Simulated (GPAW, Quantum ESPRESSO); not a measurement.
# SrMoO3 (Pm-3m): the O K absorption edge, part 4 of 4

Aim: the O K edge of SrMoO3 (Pm-3m) by two routes, a Lanczos recursion (XSpectra) and a sum over empty bands (GPAW), to see which features are robust.

Quantum ESPRESSO 7.5 and GPAW 26.7.0; core-hole supercells, plane-wave PAW LDA.

So far. Step 10 (The field without a hole (GPAW)): The mesh shows no gap, so the system is treated as a metal and the core electron is put at the Fermi level (neutral cell). Step 11 (Spectrum without a core hole, O atom 3 (GPAW)): Main maxima below 24 eV (height): 0.6 eV (2.05), 5.5 eV (2.49), 11.4 eV (1.49) and 17.6 eV (0.89). 

**13. Spectrum with XCH, O atom 3 (GPAW)**

Level of this step: X-ray absorption from dipole matrix elements to empty bands, plane-wave PAW LDA (GPAW).

The holes are 5.8 Å apart. The excited electron is kept in the cell, where it fills the lowest empty states and screens the hole. After the field has converged, empty bands are computed with the density fixed and the dipole matrix elements are summed.

xas.py

```python
import numpy as np
from ase import Atoms
from ase.parallel import parprint, paropen
from gpaw import GPAW, PW, FermiDirac, Mixer, MixerDif, setup_paths
from gpaw.test import gen
setup_paths.insert(0, '.')
gen('O', name='fch1s', xcname='LDA', corehole=(1, 0, 1), write_xml=True)
from gpaw.mpi import world
world.barrier()

atoms = Atoms('Mo2Sr2O6',
    cell=[[4.080579, 0, 4.080579],
     [0, 4.080579, 4.080579],
     [0, -4.080579, 4.080579]],
    scaled_positions=[[0, 0, 0],
     [0, 0.5, 0.5],
     [0.5, 0.25, 0.75],
     [0.5, 0.75, 0.25],
     [0, 0.25, 0.25],
     [0, 0.75, 0.75],
     [0, 0.25, 0.75],
     [0, 0.75, 0.25],
     [0.5, 0.75, 0.75],
     [0.5, 0.25, 0.25]],
    pbc=True)
atoms.calc = calc = GPAW(legacy_gpaw=True, mode=PW(500), xc='LDA', setups={4: 'fch1s'},
    kpts={'size': (6, 6, 6), 'gamma': True}, occupations=FermiDirac(0.1),
    charge=-1, mixer=Mixer(0.1, 5, 50), maxiter=150,
    convergence={'density': 0.0001}, txt='scf.txt')
energy = atoms.get_potential_energy() + calc.get_reference_energy()
ef = calc.get_fermi_level()
out = dict(energy=energy, fermi=ef, forces=atoms.get_forces().tolist())
parprint(f'all-electron energy {energy:.4f} eV, Fermi level {ef:.4f} eV')
ev = np.array([[calc.get_eigenvalues(k, s) for k in range(len(calc.get_ibz_k_points()))] for s in range(calc.get_number_of_spins())])
out['homo'], out['lumo'], out['counts'] = ev[ev < ef].max(), ev[ev > ef].min(), sorted(set((ev < ef).sum((0, 2)).tolist()))
out['filled'] = (ev[:, 0] < ef).sum(1).tolist()

from ase.units import Ha
from gpaw.xas import dipole_matrix_elements
nb = int(calc.get_number_of_electrons() / 2) + 94
top, nb = nb, nb + 8 + nb // 12
nscf = calc.fixed_density(kpts={'size': (8, 8, 8), 'gamma': True}, nbands=nb,
    convergence={'bands': top, 'eigenstates': 1e-5}, maxiter=60, txt='nscf.txt')
cell = atoms.cell.array
ops = [cell.T @ U.T @ np.linalg.inv(cell.T) for U in nscf.wfs.kd.symmetry.op_scc]
E = np.arange(-6, 34, 0.1)
fwhm = np.interp(E, [4, 25], [0.9, 3.5])
Y, X, zero, highest = 0, 0, 1e9, 1e9
for spin in range(nscf.get_number_of_spins()):
    wfs = nscf.wfs
    A = dipole_matrix_elements(wfs.setups[4])
    eps = np.zeros((wfs.kd.nibzkpts, nb))
    d = np.zeros((3, A.shape[1], wfs.kd.nibzkpts, nb), complex)
    for kpt in wfs.kpt_u:
        if kpt.s == spin and 4 in kpt.P_ani:
            eps[kpt.k] = kpt.eps_n * Ha
            d[:, :, kpt.k] = (kpt.weight * wfs.nspins / 2) ** 0.5 * np.inner(A, kpt.P_ani[4])
    world.sum(eps)
    world.sum(d)
    T = np.einsum('amkn,bmkn->abkn', d, d.conj()).real
    T = sum(np.einsum('ai,ijkn,bj->abkn', R, T, R) for R in ops) / len(ops)
    empty = eps > ef
    zero, highest = min(zero, eps[empty].min()), min(highest, eps[:, top - 1].min())
    lines = [(eps, T, empty)] if spin == 0 else lines + [(eps, T, empty)]
for eps, T, empty in lines:
    f = np.einsum('aakn->akn', T).reshape(3, -1)
    x = eps.ravel() - zero
    w = np.interp(x, E, fwhm) / 2.35482
    g = np.exp(-0.5 * ((E[:, None] - x) / w) ** 2) / (w * (2 * np.pi) ** 0.5)
    Y = Y + (f * empty.ravel()) @ g.T
    X = X + (f * ~empty.ravel()) @ g.T
out.update(E=E.round(2).tolist(), xas=Y.tolist(), xes=X.tolist(), zero=zero, valid=highest - zero, nk=len(eps), nb=nb)
for i in range(0, len(E), 10):
    parprint(f'{E[i]:7.2f}', *(f'{v:10.3e}' for v in Y[:, i]))
import json
with paropen('out.json', 'w') as f:
    json.dump(out, f)
```

Command:

```console
$ OMP_NUM_THREADS=1 mpirun -n 4 gpaw python xas.py
```

Numbers of over 12 decimals in the logs are rounded to 6 here.

The program printed:

```text
Input parameters:
  charge: -1
  convergence: {density: 0.0001}
  kpts: {gamma: True,
         size: (6, 6, 6)}
  maxiter: 150
  mixer: {backend: pulay,
          beta: 0.1,
          method: separate,
          nmaxold: 5,
          weight: 50}
  mode: {ecut: 500.0,
         name: pw}
  occupations: {fixmagmom: False,
                name: fermi-dirac,
                width: 0.1}
  setups: {4: fch1s}

Initialize ...

[... PAW data sets ...]

Reference energy: -404449.877887  # eV

Spin-paired calculation

[... convergence settings ...]
Symmetries present (total): 8
  [... symmetry matrices ...]

216 k-points: 6 x 6 x 6 Monkhorst-Pack grid + [1/12,1/12,1/12]
30 k-points in the irreducible part of the Brillouin zone
       k-points in crystal coordinates                weights
   0:     0.00000000    0.00000000    0.00000000          1/216
   1:     0.16666667    0.00000000    0.00000000          4/216
   2:     0.16666667    0.16666667   -0.16666667          4/216
   3:     0.16666667    0.16666667    0.00000000          8/216
   4:     0.16666667    0.16666667    0.16666667          2/216
   5:     0.33333333   -0.16666667   -0.33333333          8/216
   6:     0.33333333   -0.16666667   -0.16666667          4/216
   7:     0.33333333    0.00000000   -0.33333333          8/216
   8:     0.33333333    0.00000000    0.00000000          4/216
   9:     0.33333333    0.16666667   -0.16666667          8/216
          ...
  29:     0.50000000    0.50000000    0.50000000          1/216

Wave functions: Plane wave expansion
  Cutoff energy: 500.000 eV
  Number of coefficients (min, max): 3426, 3479
  Pulay-stress correction: 0.000000 eV/Ang^3 (de/decut=0.000000)
  Using FFTW library
  Wavefunction extrapolation:
    Improved wavefunction reuse through dual PAW basis

Occupation numbers: Fermi-Dirac:
  width: 0.1000  # eV

Eigensolver
   Davidson(niter=2)

Densities:
  Coarse grid: 30*30*30 grid
  Fine grid: 60*60*60 grid
  Total Charge: 0.000000

Density mixing:
  Method: separate
  Backend: pulay
  Linear mixing parameter: 0.1
  old densities: 5
  Width of damping distribution: 1.1
  Damping of long wavelength oscillations: 50

[... Hamiltonian set-up ...]
Number of atoms: 10
Number of atomic orbitals: 60
Number of bands in calculation: 55
Number of valence electrons: 85
Bands to converge: occupied

... initialized

Initializing position-dependent things.

Density initialized from atomic densities
Creating initial wave functions:
  55 bands from LCAO basis set

              O
               Sr
        O

          O Sr
        Mo    O
       O

        O

        Mo

Atomic positions and initial magnetic moments

Positions:
   0 Mo     0.000000    0.000000    0.000000    ( 0.0000,  0.0000,  0.0000)
   1 Mo     0.000000    0.000000    4.080579    ( 0.0000,  0.0000,  0.0000)
   2 Sr     2.040290   -2.040290    6.120869    ( 0.0000,  0.0000,  0.0000)
   3 Sr     2.040290    2.040290    6.120869    ( 0.0000,  0.0000,  0.0000)
   4 O      0.000000    0.000000    2.040290    ( 0.0000,  0.0000,  0.0000)
   5 O      0.000000    0.000000    6.120869    ( 0.0000,  0.0000,  0.0000)
   6 O      0.000000   -2.040290    4.080579    ( 0.0000,  0.0000,  0.0000)
   7 O      0.000000    2.040290    4.080579    ( 0.0000,  0.0000,  0.0000)
   8 O      2.040290    0.000000    8.161158    ( 0.0000,  0.0000,  0.0000)
   9 O      2.040290    0.000000    4.080579    ( 0.0000,  0.0000,  0.0000)

Unit cell:
           periodic     x           y           z      points  spacing
  1. axis:    yes    4.080579    0.000000    4.080579    30     0.1360
  2. axis:    yes    0.000000    4.080579    4.080579    30     0.1571
  3. axis:    yes    0.000000   -4.080579    4.080579    30     0.1571

  Lengths:   5.770810   5.770810   5.770810
  Angles:   90.000000  60.000000  60.000000

Effective grid spacing dv^(1/3) = 0.1714

iter:   1  -116.438104
iter:   2  -109.876286   -0.67  -1.07
iter:   3  -103.521319   -0.53  -1.19
iter:   4  -103.232333   -1.58  -1.43
iter:   5  -102.911618   -1.51  -1.51
iter:   6  -102.953833   -1.52  -1.78
iter:   7  -102.799898   -2.35  -2.03
iter:   8  -102.800257   -3.72  -2.47
iter:   9  -102.793927c  -3.41  -2.55
iter:  10  -102.792314c  -3.49  -2.94
iter:  11  -102.792056c  -4.83  -3.24
iter:  12  -102.791982c  -5.57  -3.43
iter:  13  -102.791756c  -5.11  -3.49
iter:  14  -102.791759c  -5.53  -3.74
iter:  15  -102.791765c  -6.30  -3.92
iter:  16  -102.791761c  -6.92  -4.10c
iter:  17  -102.791740c  -6.50  -4.22c
iter:  18  -102.791741c  -7.47c -4.67c

Converged after 18 iterations.

Dipole moment: (-0.000000, -0.000000, -0.507489) |e|*Ang

Energy contributions relative to reference atoms: (reference = -404449.877887)

Kinetic:         +4.943743
Potential:      -24.106258
External:        +0.000000
XC:             -82.343509
Entropy (-ST):   -0.180212
Local:           -1.195612
SIC:             +0.000000
--------------------------
Free energy:   -102.881847
Extrapolated:  -102.791741

Showing only first 2 kpts
 Kpt  Band  Eigenvalues  Occupancy
  0    40      7.16592    2.00000
  0    41      7.16595    2.00000
  0    42      7.20726    2.00000
  0    43      9.85654    0.00025

  1    40      7.21081    2.00000
  1    41      7.83620    1.99997
  1    42      7.88469    1.99996
[...]
Fermi level: 8.95834

No gap
No difference between direct/indirect transitions

Forces in eV/Ang:
  0 Mo    0.00000    0.00000   -3.43536
  1 Mo    0.00000    0.00000    3.43535
  2 Sr   -0.00000   -0.00000   -0.00000
  3 Sr    0.00000    0.00000   -0.00000
  4 O     0.00000    0.00000   -0.00005
  5 O     0.00000    0.00000    0.00003
  6 O     0.00000   -0.00003    0.00002
  7 O     0.00000    0.00003    0.00002
  8 O    -0.00003    0.00000    0.00002
  9 O     0.00003    0.00000    0.00002
Scalar-relativistic atomic LDA calculation for O (Oxygen, Z=8)
Core hole in 1s state (1s occupation: 1.0)
300 radial gridpoints.
|------------------------------------------------|
|------------------------------------------------|
[... the atom generator's iteration count ...]

Energy contributions:
-------------------------
Kinetic:      +54.046737
XC:            -5.876031
Potential:   -102.458324
-------------------------
Total:        -54.287618

state      eigenvalue         ekin         rmax
-----------------------------------------------
1s^1.0 :   -21.731873    30.611423        0.127
2s^2.0 :    -1.594915     4.066245        0.801
2p^4.0 :    -1.067100     3.825706        0.682
-----------------------------------------------
(units: Bohr and Hartree)

Generating PAW setup
Kinetic energy of the core from tauc = 30.636371
Cutoffs:
rc(s)=1.300
rc(p)=1.130
rc(d)=1.170
rc(vbar)=1.300
rc(comp)=1.260
rc(nct)=1.300

Kinetic energy of the core states: 30.611423
Charge: 1.0
Core electrons: 1.0
Valence electrons: 6.0
Pseudo-core charge: 0.000198
Shape function alpha=6.299
Pseudo-electron charge 5.280306
state    eigenvalue         norm
--------------------------------
2s(2) :    -1.594915     1.065643
*s    :    -0.594915
2p(4) :    -1.067100     0.787205
*p    :    -0.067100
*d    :     0.000000
--------------------------------

Diagonalizing with gridspacing h=0.050

state   all-electron     PAW
-------------------------------
2s:      -1.594915    -1.596334
2p:      -1.067100    -1.073375
*d:                   -0.060686
*f:                   -0.013559
-------------------------------
all-electron energy -404552.6696 eV, Fermi level 8.9583 eV
[...]
31.00  5.716e-05  5.716e-05  1.137e-04
  32.00  4.880e-05  4.880e-05  1.044e-04
  33.00  4.135e-05  4.135e-05  9.020e-05
```

The O K spectrum, O atom 3, excited-electron core hole (neutral cell) (energy from the lowest empty level; intensity scaled to a mean of 1 over the first 20 eV):

| E (eV) | intensity |
| --- | --- |
| -2.0 | 0.00 |
| -1.4 | 0.00 |
| -0.8 | 0.03 |
| -0.2 | 0.42 |
| 0.4 | 0.94 |
| 1.0 | 0.62 |
| 1.6 | 0.45 |
| 2.2 | 0.88 |
| 2.8 | 1.67 |
| 3.4 | 2.47 |
| 4.0 | 2.41 |
| 4.6 | 2.13 |
| 5.2 | 1.49 |
| 5.8 | 0.86 |
| 6.4 | 0.49 |
| 7.0 | 0.50 |
| 7.6 | 0.74 |
| 8.2 | 0.94 |
| 8.8 | 1.07 |
| 9.4 | 1.24 |
| 10.0 | 1.41 |
| 10.6 | 1.42 |
| 11.2 | 1.20 |
| 11.8 | 0.89 |
| 12.4 | 0.63 |
| 13.0 | 0.46 |
| 13.6 | 0.39 |
| 14.2 | 0.45 |
| 14.8 | 0.60 |
| 15.4 | 0.78 |
| 16.0 | 0.94 |
| 16.6 | 1.02 |
| 17.2 | 1.01 |
| 17.8 | 0.93 |
| 18.4 | 0.81 |
| 19.0 | 0.69 |
| 19.6 | 0.58 |
| 20.2 | 0.50 |
| 20.8 | 0.44 |
| 21.4 | 0.42 |
| 22.0 | 0.42 |
| 22.6 | 0.44 |
| 23.2 | 0.49 |
| 23.8 | 0.55 |
| 24.4 | 0.63 |
| 25.0 | 0.71 |
| 25.6 | 0.80 |
| 26.2 | 0.88 |
| 26.8 | 0.97 |
| 27.4 | 1.05 |
| 28.0 | 1.13 |
| 28.6 | 1.19 |
| 29.2 | 1.24 |
| 29.8 | 1.27 |
| 30.4 | 1.26 |
| 31.0 | 1.22 |
| 31.6 | 1.14 |

Main maxima below 24 eV (height): 0.4 eV (0.94), 3.6 eV (2.55), 10.3 eV (1.44) and 16.8 eV (1.03). 

The total-energy difference is 534.73 eV. With the free-atom term of -8.83 eV for this edge, the photon energy is 525.90 eV.

**14. The two programs side by side**

The line shapes differ (Lorentzian half width 0.4 eV up to 4 eV, rising linearly to 1.75 eV at 25 eV (not a setting of the program: the run's 0.4 eV curve was folded afterwards with a further Lorentzian above 4 eV), against Gaussian full width 0.9 eV up to 4 eV, rising linearly to 3.5 eV at 25 eV), so both get a further Gaussian of 1.5 eV full width before they are compared; the Lorentzian tails remain.

```
E (eV)  XSpectra  GPAW
 -2.00      0.11  0.00
 -1.25      0.21  0.06
 -0.50      0.45  0.30
  0.25      0.71  0.60
  1.00      0.79  0.66
  1.75      0.94  0.77
  2.50      1.40  1.34
  3.25      1.92  2.02
  4.00      2.06  2.23
  4.75      1.77  1.86
  5.50      1.28  1.23
  6.25      0.91  0.73
  7.00      0.81  0.62
  7.75      0.89  0.78
  8.50      1.01  1.00
  9.25      1.12  1.19
 10.00      1.18  1.33
 10.75      1.13  1.28
 11.50      0.97  1.03
 12.25      0.78  0.73
 13.00      0.64  0.52
 13.75      0.59  0.46
 14.50      0.63  0.55
 15.25      0.72  0.73
 16.00      0.81  0.90
 16.75      0.84  0.98
 17.50      0.81  0.95
 18.25      0.74  0.83
 19.00      0.66  0.69
 19.75      0.58  0.57
 20.50      0.53  0.48
 21.25      0.50  0.44
 22.00      0.49  0.43
 22.75      0.51  0.46
 23.50      0.55  0.53
 24.25      0.59  0.61
 25.00      0.65  0.71
 25.75      0.70  0.82
 26.50      0.76  0.92
 27.25      0.81  1.03
 28.00      0.86  1.12
 28.75      0.89  1.19
 29.50      0.91  1.24
 30.25      0.92  1.25
 31.00      0.89  1.20
 31.75      0.83  1.13
```

```
                                                                          XSpectra        GPAW
                                                k mesh of the spectrum       7×7×7       8×8×8
                                                           cutoff (eV)         680         500
highest intensity below 16 eV after the common broadening, eV (height)  3.9 (2.07)  3.9 (2.24)
                                    zero, corrected photon energy (eV)       525.7       525.9
                                    core time, hole field and spectrum      32 min           –
```

**15. What the core hole does**

XSpectra's curves. Both curves are counted from their own zero, so only the shift of weight within the empty states shows.

```
E (eV)  no hole   XCH
  -2.0     0.08  0.08
  -1.0     0.16  0.17
   0.0     0.80  0.72
   1.0     1.28  0.72
   2.0     0.51  0.89
   3.0     0.79  1.87
   4.0     1.59  2.07
   5.0     1.99  1.65
   6.0     1.89  0.86
   7.0     0.82  0.62
   8.0     0.74  0.92
   9.0     0.66  1.07
  10.0     0.92  1.34
  11.0     1.40  1.24
  12.0     1.44  0.82
  13.0     0.85  0.48
  14.0     0.52  0.42
  15.0     0.44  0.66
  16.0     0.65  0.89
  17.0     0.85  1.14
  18.0     0.93  0.86
  19.0     0.72  0.66
  20.0     0.64  0.47
  21.0     0.42  0.42
  22.0     0.35  0.37
  23.0     0.32  0.44
  24.0     0.35  0.59
  25.0     0.49  0.69
  26.0     0.54  0.75
  27.0     0.53  0.93
  28.0     0.67  0.97
  29.0     0.75  1.07
  30.0     0.84  1.13
  31.0     1.03  1.24
  32.0     1.06  0.83
```

With each curve scaled to its own mean, the area from −2 to 6 eV with the hole is 8.6 against 8.3, and the centre of weight from −1 to 20 eV moves by -0.1 eV (first and strongest maxima below 20 eV: 0.7 eV (1.58), 5.5 eV (2.28) and 11.4 eV (1.60) without the hole, 0.3 eV (0.95), 3.6 eV (2.21), 10.4 eV (1.52) and 16.8 eV (1.15) with it); the shape changes all the same, by 43 % r.m.s.

**16. Outcome**

```
absorber and edge                                     : O K, atom 3 of the ground-state input (counted from 1)
surroundings                                          : 2 Mo at 2.04 Å (linear, site symmetry 4/mmm)
highest intensity below 16 eV (XSpectra, narrow line) : 3.6 eV above the zero, height 2.21
photon energy of the zero, with the added terms       : 525.7 eV (raw 534.6 eV; LDA puts this hole about 4 eV below PBE, itself good to a few eV)
```

In words: The two programs agree closely: 11 % r.m.s. remains over the first 14 eV after a relative shift of 0.0 eV, and their photon-energy zeros differ by 0.2 eV. What differs may come from the PAW partial waves, meshes, cutoffs and line shapes. In XSpectra the O K edge of atom 3, with 2 Mo at 2.04 Å (linear, site symmetry 4/mmm), has its highest intensity of the first 16 eV at 3.6 eV above the zero, near 529 eV in photon energy (LDA puts this hole about 4 eV below PBE, itself good to a few eV), 2.2 times the mean level of the first 20 eV (Lorentzian half width 0.4 eV). In XSpectra: With each curve scaled to its own mean, the area from −2 to 6 eV with the hole is 8.6 against 8.3, and the centre of weight from −1 to 20 eV moves by -0.1 eV (first and strongest maxima below 20 eV: 0.7 eV (1.58), 5.5 eV (2.28) and 11.4 eV (1.60) without the hole, 0.3 eV (0.95), 3.6 eV (2.21), 10.4 eV (1.52) and 16.8 eV (1.15) with it); the shape changes all the same, by 43 % r.m.s. In GPAW: With each curve scaled to its own mean, the area from −2 to 6 eV with the hole is 8.5 against 8.6, and the centre of weight from −1 to 20 eV moves by +0.2 eV (first and strongest maxima below 20 eV: 0.6 eV (2.05), 5.5 eV (2.49) and 11.4 eV (1.49) without the hole, 0.4 eV (0.94), 3.6 eV (2.55), 10.3 eV (1.44) and 16.8 eV (1.03) with it); the shape changes all the same, by 51 % r.m.s. 3 further runs of this session are left out of this account as redundant. The unit cell's mesh shows no gap over 0.35 eV. That is right for a metallic compound; for a small-gap or correlated insulator it would be the fault of the functional or of the assumed magnetic order, and the hole would be screened too well. The holes are only 5.8 Å apart, so the shape is probably not converged with cell size; no larger cell was run here. Lifetime broadening is put in by hand, and intensities beyond about 20 eV depend on it and on the partial waves; weight that the partial waves miss at high energy is lost. The structure is a computed Materials Project entry and may be a hypothetical form.

[Banner, clock and machine lines of the logs are left out without a mark of their own.]

[Logs are printed without paths, hosts, clocks, repeated set-up lines and the standing remarks that a program may print on its own settings, such as how far it seeks lower states.]

[Hosts, paths, dates, database ids (printed as entryN), source tags and the programs' standing remarks are cut or masked in the printed files.]

[Lists of maxima count a maximum above −3 eV only where it reaches 4 % of the highest in the window and stands out from its surroundings by 2 % of it (1.5 % where it reaches 55 %); shoulders and weaker maxima are passed over, and of the rest the first, up to two pre-edge ones and the few strongest are named.]
